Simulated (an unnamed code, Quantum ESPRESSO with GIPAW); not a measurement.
# From a field gradient to a quadrupolar line: 39K in KBF4

A plane-wave PAW calculation (PBEsol, the unnamed code) gives this electric field gradient, in 10²¹ V/m² and Cartesian axes, at one K site of KBF4 (atom 1; KF8; site symmetry 1):

```
      0.4141        0.2848       -0.0614
      0.2848       -1.4209       -0.6247
     -0.0614       -0.6247        1.0067
```

39K has spin 3/2, Q = 0.0603 barn and |γ|/2π = 1.9893 MHz/T. The cell is the P1 form of a database entry, atoms relaxed, static and at 0 K. 

**Task.** Find C_Q, η_Q and ν_Q, and the shift and width of the central transition under fast MAS at 11.7 T and 16.4 T.

1. The tensor is symmetric and traceless. Its eigenvalues, ordered by size, are V_xx = 0.4266, V_yy = 1.1797 and V_zz = -1.6064.

2. η_Q = (V_xx − V_yy)/V_zz = 0.469.

3. C_Q = eQV_zz/h. One unit of 10²¹ V/m² with one barn gives 24.18 MHz, so C_Q = 24.18 × 0.0603 × −1.6064 = -2.342 MHz. A spectrum shows its size, not its sign.

4. ν_Q = 3C_Q/[2I(2I−1)] = 1.171 MHz in size, and P_Q = |C_Q|√(1 + η²/3) = 2.426 MHz.

5. The resonances lie at ν0 = 23.28 and 32.63 MHz, so ν_Q/ν0 is 0.050 at most and second order holds. The centre of gravity moves by δ_Q = −(3/40)(P_Q/ν0)² F × 10⁶ ppm, with F = [I(I+1) − 3/4]/[I²(2I−1)²] = 0.3333: -272 ppm at 11.7 T and -138 ppm at 16.4 T.

6. Summing the second-order term over orientations gives a full width of 630 ppm (15 kHz) and 321 ppm (10 kHz). In ppm both fall as 1/B²: (11.7/16.4)² = 0.509. The spinning rate must pass the static width for this shape to show cleanly.

Cost of the run (unnamed code, SCF and fields at the nuclei, PBEsol, KBF4, 6 atoms, k-mesh 5×4×4, cutoff 420 eV): 3.2 s of wall time on 4 threads of AMD EPYC 7R43 (Zen 3), shared host.

[Banner, clock, file and message-heading lines were taken out of the pw.x and gipaw.x logs.]

[Logs are printed without paths, hosts, clocks, repeated set-up lines and the standing remarks that a program may print on its own settings, such as how far it seeks lower states.]

[Hosts, paths, dates, database ids (printed as entryN), source tags and the programs' standing remarks are cut or masked in the printed files.]

[This study's Quantum ESPRESSO runs used a patched development version (8.0dev).]
